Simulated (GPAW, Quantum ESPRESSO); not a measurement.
## Near-edge structure at the O K edge of MnH2O2 (Pyrochroite, P-3m1)

What does one-electron theory with a core hole give for the O K edge of MnH2O2 (Pyrochroite, P-3m1)?

Program: GPAW 26.7.0. Level of theory: X-ray absorption from dipole matrix elements to empty bands, plane-wave PAW LDA. Results are calculated unless marked as measured.

## 1. Set-up

Symmetry: P-3m1, No. 164, trigonal system. The conventional cell has a = 3.250 Å, b = 3.250 Å, c = 4.480 Å, α = 90.00°, β = 90.00°, γ = 120.00°. Mn has 6 O at 2.13 Å nearest. Nearest to O lie 1 H at 0.99 Å and 3 Mn at 2.13 Å. Nearest to H lie 1 O at 0.99 Å. Farther neighbours and most contacts between anions are not listed.

## 2. Ground state of the crystal

The ground state comes first: it tells whether the system has a gap, which decides how the excited electron is treated.

Contents of scf.py:

```python
import numpy as np
from ase import Atoms
from ase.parallel import parprint, paropen
from gpaw import GPAW, PW, FermiDirac, Mixer, MixerDif, setup_paths
from gpaw.test import gen
setup_paths.insert(0, '.')
gen('O', name='nch1s', xcname='LDA', corehole=(1, 0, 0), write_xml=True)
from gpaw.mpi import world
world.barrier()

atoms = Atoms('MnO2H2',
    cell=[[3.25, 0, 0],
     [-1.625, 2.81458256, 0],
     [0, 0, 4.48]],
    scaled_positions=[[0, 0, 0],
     [0.66666667, 0.33333333, 0.774],
     [0.33333333, 0.66666667, 0.226],
     [0.66666667, 0.33333333, 0.554],
     [0.33333333, 0.66666667, 0.446]],
    magmoms=[4.0, 0.0, 0.0, 0.0, 0.0],
    pbc=True)
atoms.calc = calc = GPAW(legacy_gpaw=True, mode=PW(500, force_complex_dtype=True), xc='LDA', setups={1: 'nch1s'},
    kpts={'size': (9, 9, 6), 'gamma': True}, occupations=FermiDirac(0.05),
    charge=0, mixer=MixerDif(0.05, 8, 50), maxiter=150,
    convergence={'density': 0.0001, 'eigenstates': 1e-6}, txt='scf.txt')
energy = atoms.get_potential_energy() + calc.get_reference_energy()
ef = calc.get_fermi_level()
out = dict(energy=energy, fermi=ef, forces=atoms.get_forces().tolist(), magmoms=atoms.get_magnetic_moments().tolist())
parprint(f'all-electron energy {energy:.4f} eV, Fermi level {ef:.4f} eV')
ev = np.array([[calc.get_eigenvalues(k, s) for k in range(len(calc.get_ibz_k_points()))] for s in range(calc.get_number_of_spins())])
out['homo'], out['lumo'], out['counts'] = ev[ev < ef].max(), ev[ev > ef].min(), sorted(set((ev < ef).sum((0, 2)).tolist()))
out['filled'] = (ev[:, 0] < ef).sum(1).tolist()
import json
with paropen('out.json', 'w') as f:
    json.dump(out, f)
```

Started as:

```sh
$ OMP_NUM_THREADS=1 mpirun -n 4 gpaw python scf.py
```

Numbers of over 12 decimals in the logs are rounded to 6 here.

Log:

```text
Input parameters:
  convergence: {density: 0.0001,
                eigenstates: 1e-06}
  kpts: {gamma: True,
         size: (9, 9, 6)}
  maxiter: 150
  mixer: {backend: pulay,
          beta: 0.05,
          method: difference,
          nmaxold: 8,
          weight: 50}
  mode: {ecut: 500.0,
         force_complex_dtype: True,
         name: pw}
  occupations: {fixmagmom: False,
                name: fermi-dirac,
                width: 0.05}
  setups: {1: nch1s}

Initialize ...

[... PAW data sets ...]

Reference energy: -35535.546027  # eV

Spin-polarized calculation.
Initial magnetic moment: 4.000000

[... convergence settings ...]
Symmetries present (total): 4
  [... symmetry matrices ...]

486 k-points: 9 x 9 x 6 Monkhorst-Pack grid + [0.000000,0.000000,1/12]
90 k-points in the irreducible part of the Brillouin zone
       k-points in crystal coordinates                weights
   0:     0.00000000    0.00000000    0.00000000          1/486
   1:     0.00000000    0.00000000    0.16666667          2/486
   2:     0.00000000    0.00000000    0.33333333          2/486
   3:     0.00000000    0.00000000    0.50000000          1/486
   4:     0.11111111    0.00000000   -0.33333333          6/486
   5:     0.11111111    0.00000000   -0.16666667          6/486
   6:     0.11111111    0.00000000    0.00000000          6/486
   7:     0.11111111    0.00000000    0.16666667          6/486
   8:     0.11111111    0.00000000    0.33333333          6/486
   9:     0.11111111    0.00000000    0.50000000          6/486
          ...
  89:     0.44444444    0.44444444    0.50000000          6/486

Wave functions: Plane wave expansion
  Cutoff energy: 500.000 eV
  Number of coefficients (min, max): 1019, 1052
  Pulay-stress correction: 0.000000 eV/Ang^3 (de/decut=0.000000)
  Using FFTW library
  Wavefunction extrapolation:
    Improved wavefunction reuse through dual PAW basis

Occupation numbers: Fermi-Dirac:
  width: 0.0500  # eV

Eigensolver
   Davidson(niter=2)

Densities:
  Coarse grid: 18*18*24 grid
  Fine grid: 36*36*48 grid
  Total Charge: 0.000000

Density mixing:
  Method: difference
  Backend: pulay
  Linear mixing parameter: 0.05
  old densities: 8
  Width of damping distribution: 1.1
  Damping of long wavelength oscillations: 50

[... Hamiltonian set-up ...]
Number of atoms: 5
Number of atomic orbitals: 23
Number of bands in calculation: 23
Number of valence electrons: 29
Bands to converge: occupied

... initialized

Initializing position-dependent things.

Density initialized from atomic densities
Creating initial wave functions:
  23 bands from LCAO basis set

            O

         H  H
         O

       Mn

Atomic positions and initial magnetic moments

Positions:
   0 Mn     0.000000    0.000000    0.000000    ( 0.0000,  0.0000,  4.0000)
   1 O      1.625000    0.938194    3.467520    ( 0.0000,  0.0000,  0.0000)
   2 O     -0.000000    1.876388    1.012480    ( 0.0000,  0.0000,  0.0000)
   3 H      1.625000    0.938194    2.481920    ( 0.0000,  0.0000,  0.0000)
   4 H     -0.000000    1.876388    1.998080    ( 0.0000,  0.0000,  0.0000)

Unit cell:
           periodic     x           y           z      points  spacing
  1. axis:    yes    3.250000    0.000000    0.000000    18     0.1564
  2. axis:    yes   -1.625000    2.814583    0.000000    18     0.1564
  3. axis:    yes    0.000000    0.000000    4.480000    24     0.1867

  Lengths:   3.250000   3.250000   4.480000
  Angles:   90.000000  90.000000 120.000000

Effective grid spacing dv^(1/3) = 0.1740

iter:   1   -35.875400                   +4.0023
iter:   2   -35.519778   -0.83  -0.99    +4.7007
iter:   3   -33.769273   -1.14  -1.04    +4.9830
iter:   4   -33.746044   -2.76  -1.44    +4.9796
iter:   5   -33.711377   -2.17  -1.47    +4.9931
iter:   6   -33.696793   -2.32  -1.97    +4.9941
iter:   7   -33.671548   -2.87  -2.07    +4.9964
iter:   8   -33.671880   -4.90  -2.79    +4.9987
iter:   9   -33.671713c  -4.30  -2.76    +4.9993
iter:  10   -33.671012c  -4.31  -2.95    +4.9995
iter:  11   -33.670997c  -5.15  -3.31    +4.9995
iter:  12   -33.671007c  -5.71  -3.54    +4.9998
iter:  13   -33.671010c  -7.23c -4.33c   +4.9998

Converged after 13 iterations.

Dipole moment: (0.000000, -0.000000, 0.000000) |e|*Ang

Total magnetic moment: (0.000000, 0.000000, 4.999813)
Local magnetic moments:
   0 Mn ( 0.000000,  0.000000,  4.337192)
   1 O  ( 0.000000,  0.000000,  0.091715)
   2 O  ( 0.000000,  0.000000,  0.091715)
   3 H  ( 0.000000,  0.000000,  0.006144)
   4 H  ( 0.000000,  0.000000,  0.006144)

Energy contributions relative to reference atoms: (reference = -35535.546027)

Kinetic:        +38.776339
Potential:      -35.156298
External:        +0.000000
XC:             -37.400094
Entropy (-ST):   -0.000593
Local:           +0.109339
SIC:             +0.000000
--------------------------
Free energy:    -33.671306
Extrapolated:   -33.671010

Spin contamination: 0.000000 electrons
Showing only first 2 kpts
                      Up                     Down
 Kpt  Band  Eigenvalues  Occupancy  Eigenvalues  Occupancy
  0    12      3.11957    1.00000      6.01737    0.02493
  0    13      3.13447    1.00000      6.99697    0.00000
  0    14      3.27486    1.00000      7.01284    0.00000
  0    15      5.53574    0.99744      7.26951    0.00000

  1    12      3.11250    1.00000      6.34004    0.00004
  1    13      3.12735    1.00000      6.98087    0.00000
  1    14      3.25575    1.00000      6.99671    0.00000
  1    15      5.58043    0.99377      7.26096    0.00000

Fermi level: 5.83405

No gap
No difference between direct/indirect transitions

Forces in eV/Ang:
  0 Mn    0.00000    0.00000    0.00000
  1 O    -0.00000    0.03262   -0.49743
  2 O    -0.00000   -0.03262    0.49743
  3 H     0.00000   -0.00070   -0.08515
  4 H     0.00000    0.00070    0.08515
Scalar-relativistic atomic LDA calculation for O (Oxygen, Z=8)
Core hole in 1s state (1s occupation: 2.0)
300 radial gridpoints.
|------------------------------------------------|
|------------------------------------------------|
[... the atom generator's iteration count ...]

Energy contributions:
-------------------------
Kinetic:      +74.266897
XC:            -7.772280
Potential:   -141.018865
-------------------------
Total:        -74.524248

state      eigenvalue         ekin         rmax
-----------------------------------------------
1s^2.0 :   -18.772897    28.821965        0.130
2s^2.0 :    -0.872866     3.204810        0.874
2p^4.0 :    -0.337925     2.553337        0.813
-----------------------------------------------
(units: Bohr and Hartree)

Generating PAW setup
Kinetic energy of the core from tauc = 57.689706
Cutoffs:
rc(s)=1.300
rc(p)=1.130
rc(d)=1.170
rc(vbar)=1.300
rc(comp)=1.260
rc(nct)=1.300

Kinetic energy of the core states: 57.643930
Charge: 0.0
Core electrons: 2.0
Valence electrons: 6.0
Pseudo-core charge: 0.000776
Shape function alpha=6.299
Pseudo-electron charge 5.666261
state    eigenvalue         norm
--------------------------------
2s(2) :    -0.872866     1.079797
*s    :     0.127134
2p(4) :    -0.337925     0.876472
*p    :     0.662075
*d    :     0.000000
--------------------------------

Diagonalizing with gridspacing h=0.050

state   all-electron     PAW
-------------------------------
2s:      -0.872866    -0.873954
2p:      -0.337925    -0.341740
*d:                    0.050276
*f:                    0.077289
-------------------------------
all-electron energy -35569.2170 eV, Fermi level 5.8341 eV
```

Elapsed: 29 s, on 4 MPI ranks of Arm Neoverse V1, shared host; peak memory 0.22 GiB; 2 min of CPU time.

The mesh shows no gap, so the system is treated as a metal and the core electron is put at the Fermi level (neutral cell).

Site moments (μB): 4.34, 0.09, 0.09, 0.01, 0.01.

## 3. Spectrum without a core hole, O atom 2

This cheap baseline ignores the attraction of the hole: it shows the absorber's empty states as they are in the ground state. The data set with a hole of occupation 0 only carries the core orbital.

The absorber has 1 H at 0.99 Å and 3 Mn at 2.13 Å (distorted tetrahedral, site symmetry 3m).

Contents of xas.py:

```python
import numpy as np
from ase import Atoms
from ase.parallel import parprint, paropen
from gpaw import GPAW, PW, FermiDirac, Mixer, MixerDif, setup_paths
from gpaw.test import gen
setup_paths.insert(0, '.')
gen('O', name='nch1s', xcname='LDA', corehole=(1, 0, 0), write_xml=True)
from gpaw.mpi import world
world.barrier()

atoms = Atoms('MnO2H2',
    cell=[[3.25, 0, 0],
     [-1.625, 2.81458256, 0],
     [0, 0, 4.48]],
    scaled_positions=[[0, 0, 0],
     [0.66666667, 0.33333333, 0.774],
     [0.33333333, 0.66666667, 0.226],
     [0.66666667, 0.33333333, 0.554],
     [0.33333333, 0.66666667, 0.446]],
    magmoms=[4.0, 0.0, 0.0, 0.0, 0.0],
    pbc=True)
atoms.calc = calc = GPAW(legacy_gpaw=True, mode=PW(500, force_complex_dtype=True), xc='LDA', setups={1: 'nch1s'},
    kpts={'size': (12, 12, 8), 'gamma': True}, occupations=FermiDirac(0.1),
    charge=0, mixer=MixerDif(0.05, 8, 50), maxiter=150,
    convergence={'density': 0.0001, 'eigenstates': 1e-6}, txt='scf.txt')
energy = atoms.get_potential_energy() + calc.get_reference_energy()
ef = calc.get_fermi_level()
out = dict(energy=energy, fermi=ef, forces=atoms.get_forces().tolist(), magmoms=atoms.get_magnetic_moments().tolist())
parprint(f'all-electron energy {energy:.4f} eV, Fermi level {ef:.4f} eV')
ev = np.array([[calc.get_eigenvalues(k, s) for k in range(len(calc.get_ibz_k_points()))] for s in range(calc.get_number_of_spins())])
out['homo'], out['lumo'], out['counts'] = ev[ev < ef].max(), ev[ev > ef].min(), sorted(set((ev < ef).sum((0, 2)).tolist()))
out['filled'] = (ev[:, 0] < ef).sum(1).tolist()

from ase.units import Ha
from gpaw.xas import dipole_matrix_elements
nb = int(calc.get_number_of_electrons() / 2) + 33
top = nb
nscf = calc.fixed_density(kpts={'size': (7, 7, 5), 'gamma': True},
    convergence={'eigenstates': 1.0}, txt='nscf.txt')
nscf.diagonalize_full_hamiltonian(nbands=nb)
cell = atoms.cell.array
ops = [cell.T @ U.T @ np.linalg.inv(cell.T) for U in nscf.wfs.kd.symmetry.op_scc]
E = np.arange(-25, 34, 0.1)
fwhm = np.interp(E, [4, 25], [0.9, 3.5])
Y, X, zero, highest = 0, 0, 1e9, 1e9
for spin in range(nscf.get_number_of_spins()):
    wfs = nscf.wfs
    A = dipole_matrix_elements(wfs.setups[1])
    eps = np.zeros((wfs.kd.nibzkpts, nb))
    d = np.zeros((3, A.shape[1], wfs.kd.nibzkpts, nb), complex)
    for kpt in wfs.kpt_u:
        if kpt.s == spin and 1 in kpt.P_ani:
            eps[kpt.k] = kpt.eps_n * Ha
            d[:, :, kpt.k] = (kpt.weight * wfs.nspins / 2) ** 0.5 * np.inner(A, kpt.P_ani[1])
    world.sum(eps)
    world.sum(d)
    T = np.einsum('amkn,bmkn->abkn', d, d.conj()).real
    T = sum(np.einsum('ai,ijkn,bj->abkn', R, T, R) for R in ops) / len(ops)
    empty = eps > ef
    zero, highest = min(zero, eps[empty].min()), min(highest, eps[:, top - 1].min())
    lines = [(eps, T, empty)] if spin == 0 else lines + [(eps, T, empty)]
for eps, T, empty in lines:
    f = np.einsum('aakn->akn', T).reshape(3, -1)
    x = eps.ravel() - zero
    w = np.interp(x, E, fwhm) / 2.35482
    g = np.exp(-0.5 * ((E[:, None] - x) / w) ** 2) / (w * (2 * np.pi) ** 0.5)
    Y = Y + (f * empty.ravel()) @ g.T
    X = X + (f * ~empty.ravel()) @ g.T
out.update(E=E.round(2).tolist(), xas=Y.tolist(), xes=X.tolist(), zero=zero, valid=highest - zero, nk=len(eps), nb=nb)
for i in range(0, len(E), 10):
    parprint(f'{E[i]:7.2f}', *(f'{v:10.3e}' for v in Y[:, i]))
import json
with paropen('out.json', 'w') as f:
    json.dump(out, f)
```

Started as:

```sh
$ OMP_NUM_THREADS=1 mpirun -n 4 gpaw python xas.py
```

Log:

```text
Input parameters:
  convergence: {density: 0.0001,
                eigenstates: 1e-06}
  kpts: {gamma: True,
         size: (12, 12, 8)}
  maxiter: 150
  mixer: {backend: pulay,
          beta: 0.05,
          method: difference,
          nmaxold: 8,
          weight: 50}
  mode: {ecut: 500.0,
         force_complex_dtype: True,
         name: pw}
  occupations: {fixmagmom: False,
                name: fermi-dirac,
[...]
2s:      -0.872866    -0.873954
2p:      -0.337925    -0.341740
*d:                    0.050276
*f:                    0.077289
-------------------------------
all-electron energy -35569.2127 eV, Fermi level 5.9116 eV
 -25.00 1.295e-251 9.879e-252 2.453e-252
 -24.00 7.306e-242 5.578e-242 1.400e-242
 -23.00 2.626e-232 2.007e-232 5.090e-233
 -22.00 6.016e-223 4.604e-223 1.180e-223
[...]
32.00  1.121e-04  1.050e-04  9.463e-05
  33.00  1.158e-04  1.084e-04  1.103e-04
[key lines of the parts left out:]
Converged after 13 iterations.
Dipole moment: (0.000000, -0.000000, 0.000000) |e|*Ang
Free energy:    -33.670623
Fermi level: 5.91163
```

Wall time 2.5 min (4 MPI ranks); peak memory 0.41 GiB; 9.9 min of CPU time.

The O K spectrum, O atom 2, no core hole (energy from the lowest empty level; intensity scaled to a mean of 1 over the first 20 eV; polarised curves are means over the symmetry-equivalent atoms):

```csv
E (eV),isotropic,ε ⊥ c,ε ∥ c
-2.0,0.00,0.00,0.00
-1.4,0.00,0.00,0.00
-0.8,0.00,0.00,0.00
-0.2,0.03,0.03,0.04
0.4,0.23,0.23,0.22
1.0,0.57,0.67,0.37
1.6,0.62,0.66,0.53
2.2,0.72,0.76,0.66
2.8,1.25,1.43,0.88
3.4,1.20,1.21,1.17
4.0,1.28,1.09,1.66
4.6,1.36,1.14,1.80
5.2,1.52,1.35,1.87
5.8,1.80,1.65,2.12
6.4,1.78,1.57,2.20
7.0,1.56,1.33,2.03
7.6,1.58,1.34,2.06
8.2,1.54,1.27,2.08
8.8,1.44,1.18,1.95
9.4,1.34,1.11,1.80
10.0,1.32,1.01,1.92
10.6,1.30,0.94,2.03
11.2,1.18,0.88,1.80
11.8,1.00,0.85,1.30
12.4,0.87,0.90,0.82
13.0,0.81,0.97,0.50
13.6,0.79,1.01,0.34
14.2,0.74,0.97,0.28
14.8,0.65,0.83,0.29
15.4,0.54,0.65,0.34
16.0,0.48,0.50,0.43
16.6,0.47,0.44,0.54
17.2,0.51,0.44,0.65
17.8,0.56,0.45,0.79
18.4,0.62,0.45,0.95
19.0,0.69,0.46,1.15
19.6,0.76,0.48,1.34
20.2,0.84,0.52,1.49
20.8,0.92,0.59,1.58
21.4,0.97,0.66,1.59
22.0,1.00,0.74,1.52
22.6,0.99,0.80,1.35
23.2,0.95,0.86,1.13
23.8,0.90,0.90,0.89
24.4,0.85,0.94,0.67
25.0,0.81,0.95,0.51
25.6,0.78,0.96,0.41
26.2,0.77,0.96,0.38
26.8,0.77,0.96,0.39
27.4,0.78,0.96,0.43
28.0,0.79,0.94,0.49
28.6,0.77,0.89,0.53
29.2,0.74,0.83,0.55
29.8,0.68,0.75,0.55
30.4,0.63,0.68,0.53
31.0,0.60,0.63,0.52
31.6,0.58,0.61,0.52
```

Main maxima below 24 eV (height): 1.3 eV (0.65), 3.0 eV (1.29), 6.1 eV (1.85), 7.7 eV (1.58) and 22.1 eV (1.00). A K edge sees empty p states; the first features are O p mixed into the empty d states of the Mn neighbours, and the broad ones above probably into the cations' higher empty bands.

The same matrix elements for filled bands give the O K emission of O atom 2 (ground-state approximation; energy from the lowest empty level, largest value 1):

```csv
E (eV),emission
-24.00,0.00
-23.25,0.00
-22.50,0.00
-21.75,0.01
-21.00,0.02
-20.25,0.00
-19.50,0.00
-18.75,0.00
-18.00,0.00
-17.25,0.00
-16.50,0.00
-15.75,0.00
-15.00,0.00
-14.25,0.00
-13.50,0.00
-12.75,0.00
-12.00,0.00
-11.25,0.02
-10.50,0.15
-9.75,0.39
-9.00,0.31
-8.25,0.16
-7.50,0.18
-6.75,0.58
-6.00,0.97
-5.25,0.71
-4.50,0.23
-3.75,0.02
-3.00,0.03
-2.25,0.05
-1.50,0.05
-0.75,0.13
0.00,0.03
0.75,0.00
1.50,0.00
2.25,0.00
3.00,0.00
```

Emission maxima: -9.6 eV (0.41), -5.8 eV (1.00) and -0.8 eV (0.14).

## 4. Supercell without a hole, the energy reference

The photon energy needs a difference of total energies, so the cell and mesh of the coming hole run are first run without a hole.

Changes to scf.py since step 2:

```diff
@@ -10,15 +10,25 @@
 
-atoms = Atoms('MnO2H2',
-    cell=[[3.25, 0, 0],
-     [-1.625, 2.81458256, 0],
-     [0, 0, 4.48]],
+atoms = Atoms('Mn3O6H6',
+    cell=[[3.25, 0, 4.48],
+     [-1.625, 2.81458256, 4.48],
+     [-1.625, -2.81458256, 4.48]],
     scaled_positions=[[0, 0, 0],
-     [0.66666667, 0.33333333, 0.774],
-     [0.33333333, 0.66666667, 0.226],
-     [0.66666667, 0.33333333, 0.554],
-     [0.33333333, 0.66666667, 0.446]],
-    magmoms=[4.0, 0.0, 0.0, 0.0, 0.0],
+     [0.33333333, 0.33333333, 0.33333333],
+     [0.66666667, 0.66666667, 0.66666667],
+     [0.59133333, 0.258, 0.92466667],
+     [0.92466667, 0.59133333, 0.258],
+     [0.258, 0.92466667, 0.59133333],
+     [0.07533333, 0.40866667, 0.742],
+     [0.40866667, 0.742, 0.07533333],
+     [0.742, 0.07533333, 0.40866667],
+     [0.518, 0.18466667, 0.85133333],
+     [0.85133333, 0.518, 0.18466667],
+     [0.18466667, 0.85133333, 0.518],
+     [0.14866667, 0.482, 0.81533333],
+     [0.482, 0.81533333, 0.14866667],
+     [0.81533333, 0.14866667, 0.482]],
+    magmoms=[4.0, 4.0, 4.0, 0.0, 0.0, 0.0, 0.0, 0.0, 0.0, 0.0, 0.0, 0.0, 0.0, 0.0, 0.0],
     pbc=True)
-atoms.calc = calc = GPAW(legacy_gpaw=True, mode=PW(500, force_complex_dtype=True), xc='LDA', setups={1: 'nch1s'},
-    kpts={'size': (9, 9, 6), 'gamma': True}, occupations=FermiDirac(0.05),
+atoms.calc = calc = GPAW(legacy_gpaw=True, mode=PW(500, force_complex_dtype=True), xc='LDA', setups={3: 'nch1s'},
+    kpts={'size': (4, 4, 4), 'gamma': True}, occupations=FermiDirac(0.1),
     charge=0, mixer=MixerDif(0.05, 8, 50), maxiter=150,
```

Started as:

```sh
$ OMP_NUM_THREADS=1 mpirun -n 4 gpaw python scf.py
```

Log:

```text
Input parameters:
  convergence: {density: 0.0001,
                eigenstates: 1e-06}
  kpts: {gamma: True,
         size: (4, 4, 4)}
  maxiter: 150
  mixer: {backend: pulay,
          beta: 0.05,
          method: difference,
          nmaxold: 8,
          weight: 50}
  mode: {ecut: 500.0,
         force_complex_dtype: True,
         name: pw}
  occupations: {fixmagmom: False,
                name: fermi-dirac,
[...]
2s(2) :    -0.872866     1.079797
*s    :     0.127134
2p(4) :    -0.337925     0.876472
*p    :     0.662075
*d    :     0.000000
--------------------------------

Diagonalizing with gridspacing h=0.050

state   all-electron     PAW
-------------------------------
2s:      -0.872866    -0.873954
2p:      -0.337925    -0.341740
*d:                    0.050276
*f:                    0.077289
-------------------------------
all-electron energy -106707.6333 eV, Fermi level 5.8949 eV
[key lines of the parts left out:]
Converged after 14 iterations.
Dipole moment: (0.000000, -0.000000, -0.000000) |e|*Ang
Free energy:   -101.007229
Fermi level: 5.89495
```

Wall time 2 min (4 MPI ranks); peak memory 0.4 GiB.

Reference energy: -106707.633 eV with the cores included.

(Continued in part 2 of 2.)

[Banner, clock and machine lines of the logs are left out without a mark of their own.]

[Logs are printed without paths, hosts, clocks, repeated set-up lines and the standing remarks that a program may print on its own settings, such as how far it seeks lower states.]

[Hosts, paths, dates, database ids (printed as entryN), source tags and the programs' standing remarks are cut or masked in the printed files.]

[Lists of maxima count a maximum above −3 eV only where it reaches 4 % of the highest in the window and stands out from its surroundings by 2 % of it (1.5 % where it reaches 55 %); shoulders and weaker maxima are passed over, and of the rest the first, up to two pre-edge ones and the few strongest are named.]

[This study's Quantum ESPRESSO runs used version 7.5.]
